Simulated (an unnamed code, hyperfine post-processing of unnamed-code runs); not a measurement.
**127I NMR of paramagnetic NiI2**

How far does Ni shift the 127I resonances of NiI2 at 340 K?

Calculated with the unnamed code; DFT, PBEsol+U, plane-wave PAW, default files (PAW set soft_2), collinear spin, scalar-relativistic.

## 1. Set-up

It takes space group R-3m (No. 166, trigonal). The conventional cell has a = 3.892 Å, b = 3.892 Å, c = 19.634 Å, α = 90.00°, β = 90.00°, γ = 120.00°. Nearest to I lie 3 Ni at 2.71 Å. Nearest to Ni lie 6 I at 2.71 Å. Farther neighbours and most contacts between anions are not listed.

As a file:

```cif
data_structure
_symmetry_space_group_name_H-M 'R-3m:H'
_symmetry_Int_Tables_number 166
_cell_length_a 3.8920
_cell_length_b 3.8920
_cell_length_c 19.6340
_cell_angle_alpha 90.000
_cell_angle_beta 90.000
_cell_angle_gamma 120.000
_cell_volume 257.56
loop_
_atom_site_label
_atom_site_type_symbol
_atom_site_symmetry_multiplicity
_atom_site_Wyckoff_symbol
_atom_site_fract_x
_atom_site_fract_y
_atom_site_fract_z
_atom_site_occupancy
I1 I 6 c 0.66667 0.33333 0.07703 1
Ni1 Ni 3 a 0.00000 0.00000 0.00000 1
```

The cell is an entry of the Crystallography Open Database; it need not be the form that is stable at ambient conditions. The run's cell holds 6 atoms, a multiple of the primitive cell, so that one ion can be reversed against another. The atoms were relaxed beforehand at this level of theory at fixed cell, with all moments parallel.

## 2. Saturated spin state

With all Ni moments parallel, the spin density at each nucleus is that of the fully magnetised paramagnet. A Hubbard U holds the open shell closer to the ion than the plain functional does, which changes how much spin reaches the ligands.

input.yaml reads:

```yaml
crystal:
  lattice:
    - [-3.892, 6.74114174, 0.0]
    - [-3.892, 0.0, 0.0]
    - [-1.946, 1.12352362, 6.54466667]
  atoms:
    - { symbol: I, position: [0.128156836, 0.2563036713, 0.2310789854] }
    - { symbol: I, position: [0.628156836, 0.2563036713, 0.2310789854] }
    - { symbol: I, position: [0.371843164, 0.7436963287, 0.7689210146] }
    - { symbol: I, position: [0.871843164, 0.7436963287, 0.7689210146] }
    - { symbol: Ni, position: [0.0, 0.0, 0.0], spin: 2.0 }
    - { symbol: Ni, position: [0.5, 0.0, 0.0], spin: 2.0 }
magnetization:
  spin_polarized: true
kpoints:
  mp_grid: { grid: [7, 7, 7] }
scf:
  lower_state_search: "off"
  occupations: { method: fermi_dirac, width: 0.02 }
hamiltonian:
  xc: pbesol
  hubbard: [{ species: Ni, l: d, u_eff: 4 }]
output:
  efg:
    contact_densities: true
    quadrupole_moments_barn: { I: -0.68822, Ni: 0.162 }
  forces: false
  write_density: true
  write_potential: true
  elf: true
  volumetric_format: npy
```

The run is started by

```sh
> dft run input.yaml --threads 4 --pin off --max-ram 8192MiB --backend cpu --events-out ev --progress --plain --runs-dir out
```

Numbers of over 12 decimals in the logs are rounded to 6 here.

Output:

```text
[a pick of lines, long numbers rounded; other set-up, energy and force rows are left out]
Functional definition: PBEsol
Crystal: 6 atoms, lattice volume = 171.709 Å³
Basis set: ecut = 420 eV, 3379 PW (Γ)
Symmetry: 8 space group operations
Magnetic group: BNS 166.97 (UNI 1327), of the structure as read, at distance tolerance 5.6e-5 Å
k-points: 100 of 343
Functional: x = pbesol(κ = 0.804, μ = 0.123457), c = pbesol(β = 0.046)
SCF iter   1: F=—  HF=-41348.997644 eV  |F-HF|=—  |Δ(HF+E_count)|=         —  Δρ=2.01e-1 (↑2.46e-2 ↓2.01e-1)  dr2=9.02e1  dr2_m=1.38e1  M=0.524 μB ∫|m|=0.563 μB  β_m=0.30  ethr=3.10e-3  ⟨swp⟩=7.5  Hψ=52391  notcnv=0  defer=68
preconditioner: auto → Kerker (q_TF=auto, 2.510 Å⁻¹)  [metal: Δε(μ)=0.004 eV  Ē_g=11.424 eV  σ=0.020 eV  W_gap=0.05  n_scr=50 (ndim 8)  ℏωp=19.6 eV  f_vac=0.092  D(μ)=5.95/eV (n_scr^D=50)]
SCF iter   2: F=—  HF=-41337.983909 eV  |F-HF|=—  |Δ(HF+E_count)|=    1.10e1  Δρ=5.95e-2 (↑5.95e-2 ↓5.18e-2)  dr2=7.46e0  dr2_m=4.00e0  M=3.141 μB ∫|m|=3.236 μB  β_m=0.30  ethr=3.10e-3  ⟨swp⟩=4.0  Hψ=32746  notcnv=0  defer=1004
SCF iter   3: F=—  HF=-41337.289665 eV  |F-HF|=—  |Δ(HF+E_count)|=   6.94e-1  Δρ=5.01e-2 (↑3.41e-2 ↓5.01e-2)  dr2=6.63e0  dr2_m=2.44e0  M=3.073 μB ∫|m|=3.165 μB  β_m=0.65  ethr=3.10e-3  ⟨swp⟩=2.2  Hψ=19677  notcnv=0  defer=1169
SCF iter   4: F=—  HF=-41340.033989 eV  |F-HF|=—  |Δ(HF+E_count)|=    2.74e0  Δρ=1.08e-1 (↑3.89e-2 ↓1.08e-1)  dr2=2.33e1  dr2_m=2.13e0  M=4.000 μB ∫|m|=4.082 μB  β_m=0.44  ethr=3.10e-3  ⟨swp⟩=4.5  Hψ=26429  notcnv=0  defer=1161  recentre
SCF iter   5: F=—  HF=-41337.168658 eV  |F-HF|=—  |Δ(HF+E_count)|=    2.87e0  Δρ=3.99e-2 (↑5.86e-3 ↓3.99e-2)  dr2=1.68e0  dr2_m=7.25e-1  M=4.000 μB ∫|m|=4.078 μB  β_m=0.49  ethr=3.10e-3  ⟨swp⟩=3.5  Hψ=27711  notcnv=0  defer=1470
SCF iter   6: F=—  HF=-41337.440967 eV  |F-HF|=—  |Δ(HF+E_count)|=   2.72e-1  Δρ=1.16e-2 (↑4.92e-3 ↓1.16e-2)  dr2=3.70e-1  dr2_m=9.74e-2  M=4.000 μB ∫|m|=4.135 μB  β_m=0.56  ethr=1.61e-3  ⟨swp⟩=3.0  Hψ=20663  notcnv=0  defer=1373
SCF iter   7: F=—  HF=-41337.451151 eV  |F-HF|=—  |Δ(HF+E_count)|=   1.02e-2  Δρ=1.62e-2 (↑6.28e-3 ↓1.62e-2)  dr2=2.85e-1  dr2_m=1.94e-1  M=4.000 μB ∫|m|=4.150 μB  β_m=0.78  ethr=3.56e-4  ⟨swp⟩=2.1  Hψ=18106  notcnv=0  defer=1378
SCF iter   8: F=—  HF=-41337.451402 eV  |F-HF|=—  |Δ(HF+E_count)|=   2.52e-4  Δρ=6.68e-3 (↑6.27e-4 ↓6.68e-3)  dr2=9.27e-2  dr2_m=1.70e-2  M=4.000 μB ∫|m|=4.114 μB  β_m=0.85  ethr=2.74e-4  ⟨swp⟩=2.2  Hψ=15126  notcnv=0  defer=1455
SCF iter   9: F=—  HF=-41337.446082 eV  |F-HF|=—  |Δ(HF+E_count)|=   5.32e-3  Δρ=2.98e-3 (↑4.98e-4 ↓2.98e-3)  dr2=2.31e-2  dr2_m=2.72e-3  M=4.000 μB ∫|m|=4.108 μB  β_m=0.89  ethr=8.92e-5  ⟨swp⟩=2.3  Hψ=13627  notcnv=0  defer=1458
SCF iter  10: F=—  HF=-41337.444852 eV  |F-HF|=—  |Δ(HF+E_count)|=   1.23e-3  Δρ=3.73e-4 (↑1.44e-4 ↓3.73e-4)  dr2=3.20e-4  dr2_m=5.01e-5  M=4.000 μB ∫|m|=4.105 μB  β_m=0.94  ethr=2.22e-5  ⟨swp⟩=2.8  Hψ=17729  notcnv=0  defer=1461
SCF iter  11: F=—  HF=-41337.444999 eV  |F-HF|=—  |Δ(HF+E_count)|=   1.47e-4  Δρ=1.36e-4 (↑4.79e-5 ↓1.36e-4)  dr2=4.77e-5  dr2_m=5.61e-6  M=4.000 μB ∫|m|=4.104 μB  β_m=0.97  ethr=3.08e-7  ⟨swp⟩=2.0  Hψ=15839  notcnv=0  defer=1461
SCF iter  12: F=—  HF=-41337.445027 eV  |F-HF|=—  |Δ(HF+E_count)|=   2.80e-5  Δρ=2.17e-5 (↑2.17e-5 ↓2.00e-5)  dr2=3.93e-6  dr2_m=1.97e-8  M=4.000 μB ∫|m|=4.104 μB  β_m=0.99  ethr=4.59e-8  ⟨swp⟩=2.0  Hψ=15447  notcnv=0  defer=1461
SCF iter  13: F=—  HF=-41337.445035 eV  |F-HF|=—  |Δ(HF+E_count)|=   7.63e-6  Δρ=2.04e-5 (↑1.38e-5 ↓2.04e-5)  dr2=1.51e-6  dr2_m=3.10e-8  M=4.000 μB ∫|m|=4.104 μB  β_m=0.96  ethr=3.78e-9  ⟨swp⟩=2.0  Hψ=16339  notcnv=0  defer=1461
SCF iter  14: F=—  HF=-41337.445035 eV  |F-HF|=—  |Δ(HF+E_count)|=   5.37e-7  Δρ=2.93e-5 (↑9.05e-6 ↓2.93e-5)  dr2=1.93e-6  dr2_m=1.77e-7  M=4.000 μB ∫|m|=4.104 μB  β_m=0.74  ethr=1.45e-9  ⟨swp⟩=2.0  Hψ=21920  notcnv=0  defer=1461
SCF iter  15: F=—  HF=-41337.445035 eV  |F-HF|=—  |Δ(HF+E_count)|=   1.47e-7  Δρ=1.03e-5 (↑2.59e-6 ↓1.03e-5)  dr2=2.36e-7  dr2_m=2.56e-8  M=4.000 μB ∫|m|=4.104 μB  β_m=0.87  ethr=1.45e-9  ⟨swp⟩=2.0  Hψ=13766  notcnv=0  defer=1461
iter 16 met the thresholds in force, and the SCF goes on: an eigenvalue changes by 0.51 meV, over its tolerance of 0.50 meV (output.eigenvalues, Limitations)
SCF iter  16: F=-41337.445035 eV  HF=-41337.445035 eV  |F-HF|=8.96e-9  |Δ(HF+E_count)|=  8.00e-10  Δρ=2.21e-6 (↑7.91e-7 ↓2.21e-6)  dr2=1.16e-8  dr2_m=9.72e-10  M=4.000 μB ∫|m|=4.104 μB  β_m=0.88  ethr=9.62e-11  ⟨swp⟩=12.7  Hψ=52412  notcnv=0
SCF iter  17: F=-41337.445035 eV  HF=-41337.445035 eV  |F-HF|=2.55e-10  |Δ(HF+E_count)|=  3.27e-10  Δρ=5.23e-7 (↑1.78e-7 ↓5.23e-7)  dr2=9.35e-10  dr2_m=8.23e-11  M=4.000 μB ∫|m|=4.104 μB  ethr=1.12e-11  ⟨swp⟩=1.1  Hψ=29213  notcnv=0
SCF 1 converged in 17 iterations: F = -41337.445035 eV  dr2 = 9.35e-10
SCF converged after 17 iterations
an eigenvalue changed by more than its tolerance at an iteration that met the thresholds in force, so the SCF went on 1 time: the last check found none over its tolerance
Magnetization: 4.0000 μB (54.0000 up, 50.0000 down)
Absolute magnetization: 4.1048 μB (∫|ρ↑−ρ↓|, with the PAW one-centre terms)
Per-site moments (μB) at R_I (Å): [(0.192859, 1.117279), (0.192859, 1.117279), (0.192859, 1.117279), (0.192859, 1.117279), (1.363113, 1.117279), (1.363113, 1.117279)]
Free energy (F): -41337.445035 eV
Fermi energy:    8.463256 eV
--- PAW observables at the nuclei: V_zz in 10²¹ V/m², potentials from the cell's mean, atoms counted from 1 ---
  atom   1  I  V_zz =    -8.478222   η = 0.0090   by run symmetry: allowed   C_q = +141.0868 MHz
            electrostatic potential = -8889.141007 V   contact ρ = 1601688.746288 e/Å³   contact ρ_s (e/Å³): all electrons +3.516822, valence +3.495859
  atom   2  I  V_zz =    -8.478222   η = 0.0090   by run symmetry: allowed   C_q = +141.0868 MHz
            electrostatic potential = -8889.141007 V   contact ρ = 1601688.746288 e/Å³   contact ρ_s (e/Å³): all electrons +3.516822, valence +3.495859
  atom   3  I  V_zz =    -8.478222   η = 0.0090   by run symmetry: allowed   C_q = +141.0868 MHz
            electrostatic potential = -8889.141007 V   contact ρ = 1601688.746288 e/Å³   contact ρ_s (e/Å³): all electrons +3.516822, valence +3.495859
  atom   4  I  V_zz =    -8.478222   η = 0.0090   by run symmetry: allowed   C_q = +141.0868 MHz
            electrostatic potential = -8889.141007 V   contact ρ = 1601688.746288 e/Å³   contact ρ_s (e/Å³): all electrons +3.516822, valence +3.495859
  atom   5  Ni V_zz =    +0.863193   η = 0.0042   by run symmetry: allowed   C_q = +3.3813 MHz
            electrostatic potential = -3567.004656 V   contact ρ = 130113.483576 e/Å³   contact ρ_s (e/Å³): all electrons -1.927658, valence +2.076023
  atom   6  Ni V_zz =    +0.863193   η = 0.0042   by run symmetry: allowed   C_q = +3.3813 MHz
            electrostatic potential = -3567.004656 V   contact ρ = 130113.483576 e/Å³   contact ρ_s (e/Å³): all electrons -1.927658, valence +2.076023
--- Band table (eV; the first three rows and the last of 200) ---
  k-point 0 ↑: bands = ["-95.6837", "-95.6837", "-56.2391", "-56.2390", "-56.2067", "-56.2066", "-56.2065", "-56.2063", "-36.5345", "-36.5345", "-36.5344", "-36.5343", "-36.5343", "-36.5339", "-36.5320", "-36.5320", "-36.5135", "-36.5134", "-36.5133", "-36.5130", "-36.5124", "-36.5116", "-36.5112", "-36.5110", "-36.5058", "-36.5051", "-36.5042", "-36.5041", "-5.5474", "-4.3856", "-4.3105", "-4.2638", "2.5172", "2.647 [...]
  k-point 1 ↑: bands = ["-95.6837", "-95.6837", "-56.2391", "-56.2390", "-56.2067", "-56.2066", "-56.2065", "-56.2063", "-36.5345", "-36.5345", "-36.5344", "-36.5343", "-36.5343", "-36.5339", "-36.5320", "-36.5320", "-36.5135", "-36.5133", "-36.5132", "-36.5131", "-36.5124", "-36.5115", "-36.5112", "-36.5111", "-36.5058", "-36.5051", "-36.5042", "-36.5041", "-5.5216", "-4.4291", "-4.3320", "-4.2397", "2.4882", "2.736 [...]
  k-point 2 ↑: bands = ["-95.6837", "-95.6837", "-56.2391", "-56.2390", "-56.2067", "-56.2066", "-56.2065", "-56.2063", "-36.5345", "-36.5345", "-36.5344", "-36.5343", "-36.5342", "-36.5339", "-36.5320", "-36.5320", "-36.5136", "-36.5132", "-36.5132", "-36.5131", "-36.5123", "-36.5114", "-36.5113", "-36.5112", "-36.5057", "-36.5052", "-36.5042", "-36.5041", "-5.4559", "-4.5338", "-4.3584", "-4.2073", "2.4217", "2.738 [...]
  k-point 99 ↓: bands = ["-94.0033", "-94.0033", "-54.5824", "-54.5824", "-54.5752", "-54.5752", "-54.5750", "-54.5749", "-36.4884", "-36.4881", "-36.4879", "-36.4876", "-36.4871", "-36.4870", "-36.4870", "-36.4869", "-36.4704", "-36.4702", "-36.4698", "-36.4693", "-36.4693", "-36.4687", "-36.4680", "-36.4680", "-36.4600", "-36.4599", "-36.4598", "-36.4597", "-4.3401", "-4.0619", "-3.9697", "-3.8407", "3.3747", "3.49 [...]
Occupation matrices written to <dir>
```

Wall time 48 s (4 threads of Intel Xeon Platinum 8375C at 2.90GHz (Ice Lake), shared host); peak memory 1.9 GiB; 3.1 min of CPU time.

The cell holds 4.00 μB on 2 Ni, so S = 1.00. The contact field is B = (2μ₀/3) μB ρ_s, 7.769 T for 1 e/Å³, and A_iso = γB/(2πS) sums over all ions. The valence part leaves out the polarisation of the shells that the files keep in the core (H has none; for Li and Na most or all inner electrons count as valence):

```csv
site,atom,atoms in cell,links to Ni,field (T),valence part (T),A_iso (MHz)
I,1,4,bonded to 3 Ni at 2.71 Å,27.3,27.2,234
```

Spin density in the ac plane at fractional y = 0.000, with atoms of Ni within 0.2 Å of it.

Values in e/Å³, 10 rows by 16 columns, each cell a mean:
```
1.3 0.4 0.0 0.0 0.0 0.0 0.0 0.7 1.3 0.4 0.0 0.0 0.0 0.0 0.0 0.7
0.0 0.0 0.0 0.0 0.0 0.0 0.0 0.0 0.0 0.0 0.0 0.0 0.0 0.0 0.0 0.0
0.0 0.0 0.0 0.0 0.0 0.0 0.0 0.0 0.0 0.0 0.0 0.0 0.0 0.0 0.0 0.0
0.0 0.0 0.0 0.0 0.0 0.0 0.0 0.0 0.0 0.0 0.0 0.0 0.0 0.0 0.0 0.0
0.0 0.0 0.0 0.0 0.0 0.0 0.0 0.0 0.0 0.0 0.0 0.0 0.0 0.0 0.0 0.0
0.0 0.0 0.0 0.0 0.0 0.0 0.0 0.0 0.0 0.0 0.0 0.0 0.0 0.0 0.0 0.0
0.0 0.0 0.0 0.0 0.0 0.0 0.0 0.0 0.0 0.0 0.0 0.0 0.0 0.0 0.0 0.0
0.0 0.0 0.0 0.0 0.0 0.0 0.0 0.0 0.0 0.0 0.0 0.0 0.0 0.0 0.0 0.0
0.1 0.0 0.0 0.0 0.0 0.0 0.0 0.0 0.1 0.0 0.0 0.0 0.0 0.0 0.0 0.0
2.2 0.2 0.0 0.0 0.0 0.0 0.1 1.6 2.2 0.2 0.0 0.0 0.0 0.0 0.1 1.5
```
Columns run along a (7.8 Å), rows up along c (6.9 Å). Atoms in or near the plane, at fractional coordinates: Ni at (0.00, 0.00), Ni at (0.50, 0.00).

## 3. Spin flips

Above the ordering point the moments are not free: their couplings set the Weiss constant, which scales every shift. Reversing one ion measures these couplings, and shows at once how much of each shift that ion sends.

input.yaml, the sections that differ from step 2:

```yaml
crystal:
  lattice:
    - [-3.892, 6.74114174, 0.0]
    - [-3.892, 0.0, 0.0]
    - [-1.946, 1.12352362, 6.54466667]
  atoms:
    - { symbol: I, position: [0.128156836, 0.2563036713, 0.2310789854] }
    - { symbol: I, position: [0.628156836, 0.2563036713, 0.2310789854] }
    - { symbol: I, position: [0.371843164, 0.7436963287, 0.7689210146] }
    - { symbol: I, position: [0.871843164, 0.7436963287, 0.7689210146] }
    - { symbol: Ni, position: [0.0, 0.0, 0.0], spin: -1.4 }
    - { symbol: Ni, position: [0.5, 0.0, 0.0], spin: 1.4 }
output:
  efg:
    contact_densities: true
    quadrupole_moments_barn: { I: -0.68822, Ni: 0.162 }
  forces: false
# magnetization, kpoints, scf, hamiltonian: as in step 2
```

Output:

```text
[a pick of lines, long numbers rounded; other set-up, energy and force rows are left out]
[...]
atom   1  I  V_zz =    -8.438547   η = 0.1763   by run symmetry: allowed   C_q = +140.4266 MHz
[...]
atom   2  I  V_zz =    -8.438547   η = 0.1763   by run symmetry: allowed   C_q = +140.4266 MHz
[...]
atom   3  I  V_zz =    -8.438547   η = 0.1763   by run symmetry: allowed   C_q = +140.4266 MHz
[...]
atom   4  I  V_zz =    -8.438547   η = 0.1763   by run symmetry: allowed   C_q = +140.4266 MHz
[...]
atom   5  Ni V_zz =    +0.481137   η = 0.9494   by run symmetry: allowed   C_q = +1.8847 MHz
[...]
atom   6  Ni V_zz =    +0.481137   η = 0.9494   by run symmetry: allowed   C_q = +1.8847 MHz
[...]
Occupation matrices written to <dir>
```

Wall time 26 s (4 threads); peak memory 1.9 GiB; 97 s of CPU time.

The parallel state has -41337.4450 eV at zero smearing. Each flip reverses one ion with all its periodic images. It gives an energy and, by half the change of the contact field, the share of that set of ions in each shift at 340 K (ppm; atoms of one site can get unlike shares):

```csv
atom reversed,energy (eV),change (meV),I
Ni5,-41337.4358,9.2,25100 / 46900
```

In mean-field theory Θ = ΔE (S + 1) / (6 S k_B): Θ = 36 K. Couplings between an ion and its own images are missing, and in this cell images lie no farther than 1.2 times the shortest distance between magnetic ions, so couplings that may matter are lost and this Θ is not relied on. Θ = 0 is used for the shifts.

## 4. Other levels of theory

Spin transfer to the ligands hangs on how far the functional delocalises the open shell, so other levels show how much the fields depend on it.

Contact fields (T) with all moments parallel; times on 4 threads of Intel Xeon Platinum 8375C at 2.90GHz (Ice Lake), shared host. B3LYP ran on a 5×5×5 mesh, against 7×7×7 for the first row.

```csv
level,moment (μB),time,I
PBEsol +U Ni 4 eV,4.00,48 s,27.3
LDA +U Ni 6.2 eV,4.00,51 s,27.3
B3LYP,4.00,7.5 min,32.0
```

Not finished: PBEsol+U on JTH files (refused after 0.02 s).

## 5. Scaling to the paramagnet

The shift is δ = B · g μB (S + 1) / (3 k_B (T − Θ)) with g = 2; at 340 K and Θ = 0 K one tesla gives 2634 ppm. The anisotropy is a sum over point dipoles on the Ni ions, scaled alike; on atoms bound to Ni, spin in their own p shell adds an anisotropy that this leaves out.

```csv
site,nucleus,δ_iso (ppm),with the calculated Θ,reduced anisotropy (ppm),asymmetry
I,127I,72000,80400,-74,0.00
```

The reduced anisotropy is δ_zz − δ_iso, with zz the principal value farthest from δ_iso. The Weiss constant adds its own doubt: exchange couplings from semilocal functionals with a U can miss even their sign, and a Θ lower by 100 K would lower every shift by 23 %.

## 6. A run that failed

One trial run was spoilt on purpose (too few SCF iterations).

Changes to input.yaml since step 3:

```diff
@@ -10,4 +10,4 @@
     - { symbol: I, position: [0.871843164, 0.7436963287, 0.7689210146] }
-    - { symbol: Ni, position: [0.0, 0.0, 0.0], spin: -1.4 }
-    - { symbol: Ni, position: [0.5, 0.0, 0.0], spin: 1.4 }
+    - { symbol: Ni, position: [0.0, 0.0, 0.0], spin: 2.0 }
+    - { symbol: Ni, position: [0.5, 0.0, 0.0], spin: 2.0 }
 magnetization:
@@ -19,2 +19,3 @@
   occupations: { method: fermi_dirac, width: 0.02 }
+  max_iter: 3
 hamiltonian:
@@ -26,2 +27,2 @@
     quadrupole_moments_barn: { I: -0.68822, Ni: 0.162 }
-  forces: false
+  forces: true
```

Output:

```text
I: projections on atomic orbitals take those of the free atom [Kr] 4d10 5s2 5p5, of charge +0.00 (hamiltonian.pseudopotentials.projection_atoms); the dataset's partial waves leave at most 9.4e-6 of an orbital's norm unspanned inside its sphere
Ni: projections on atomic orbitals take those of the free atom [Ne] 3s2 3p6 3d8 4s2, of charge +0.00 (hamiltonian.pseudopotentials.projection_atoms); the dataset's partial waves leave at most 1.6e-6 of an orbital's norm unspanned inside its sphere
I: output.efg is read without spin–orbit coupling, which moves field gradients at and beside such atoms by some per cent and up to a factor of two; PAW files take it under magnetization.noncollinear and magnetization.spin_orbit
Engine: dft, x86_64-unknown-linux-gnu
Pseudopotentials: kind: paw
Pseudopotential: I, paw, valence charge 17, recommended cutoff 420 eV (normal), I.paw
Pseudopotential: Ni, paw, valence charge 18, recommended cutoff 420 eV (normal), Ni.paw
[... 1 set-up line as in the run before ...]
  exchange = pbesol_x
  correlation = pbesol_c
Crystal: 6 atoms, lattice volume = 171.709 Å³
[...]
Mixer restart at iter 2: flushing history
spin-set hold released at iteration 2 (the charge has settled, or the pull on large starting moments outlasts its swing): the magnetisation degrees of freedom join the quasi-Newton model from the next iteration; the mixer history was flushed
SCF iter   3: F=—  HF=-41337.286585 eV  |F-HF|=—  |Δ(HF+E_count)|=   6.91e-1  Δρ=5.04e-2 (↑3.40e-2 ↓5.04e-2)  dr2=6.65e0  dr2_m=2.46e0  M=3.073 μB ∫|m|=3.165 μB  β_m=0.65  ethr=3.10e-3  ⟨swp⟩=1.0  Hψ=33673  notcnv=0
Occupation matrices written to <dir>
Error: did not converge after 3 iterations: dr2 = 6.65e0 (threshold 1.00e-7), under the density mixer `msr1`, which `scf.mixing.algorithm: auto` chose by the deck's other keys (type `scf.mixing.algorithm: msr1` to keep it); raise `scf.max_iter`, which need not help a stalled SCF, or adjust the mixing (`scf.mixing`) or, under a smearing, its width (`scf.occupations.width`, in either direction: another width is another result); this SCF holds its density and magnetisation to the symmetry operations that it keeps, and cannot end on a state that breaks one of them: if the state sought breaks one, re-run with `crystal.symmetry.detect: [rest of the remark cut]
```

The job ended after 14 s (4 threads; peak memory 1.9 GiB).

It did not converge. It gives no fields.

## 7. What came out

```yaml
spin_of_ni: 1.00
weiss_constant_mean_field_rough_not_used: 36 K
127i_contact_shift_at_340_k_theta_0_k: 72000 ppm
```

At 340 K the Ni moments shift 127I on I by 72000 ppm, scaled with a pure Curie law. No measured Weiss constant is at hand, and the one from single flips is too rough to scale with, so the shifts are given for a pure Curie law; each 30 K of Θ would move them by about 9 %. The flip reverses only 4 of the 6 nearest couplings; if all are alike and farther ones are small, Θ would be near 53 K, and at 340 K every shift would be 1.19 times the value at Θ = 0. The calculated Θ of 36 K would multiply them by 1.12. Over the levels shown that keep the moment, the field at I runs from 27.3 T (LDA +U Ni 6.2 eV) to 32.0 T (B3LYP). 1 further run of this session (trial settings, or flips that did not finish) is not shown. All this holds only well above the ordering temperature and the strongest exchange, neither of which is computed. The orbital (chemical) shift and the pseudocontact shift from g anisotropy are not included. g = 2 is used; Ni²⁺ has g near 2.2, which would raise the shifts by about a tenth. The dipole sum is for a spherical crystallite; bulk susceptibility, which broadens real lines, and quadrupolar couplings are left out.

[Logs are printed without paths, hosts, clocks, repeated set-up lines and the standing remarks that a program may print on its own settings, such as how far it seeks lower states.]

[Hosts, paths, dates, database ids (printed as entryN), source tags and the programs' standing remarks are cut or masked in the printed files.]
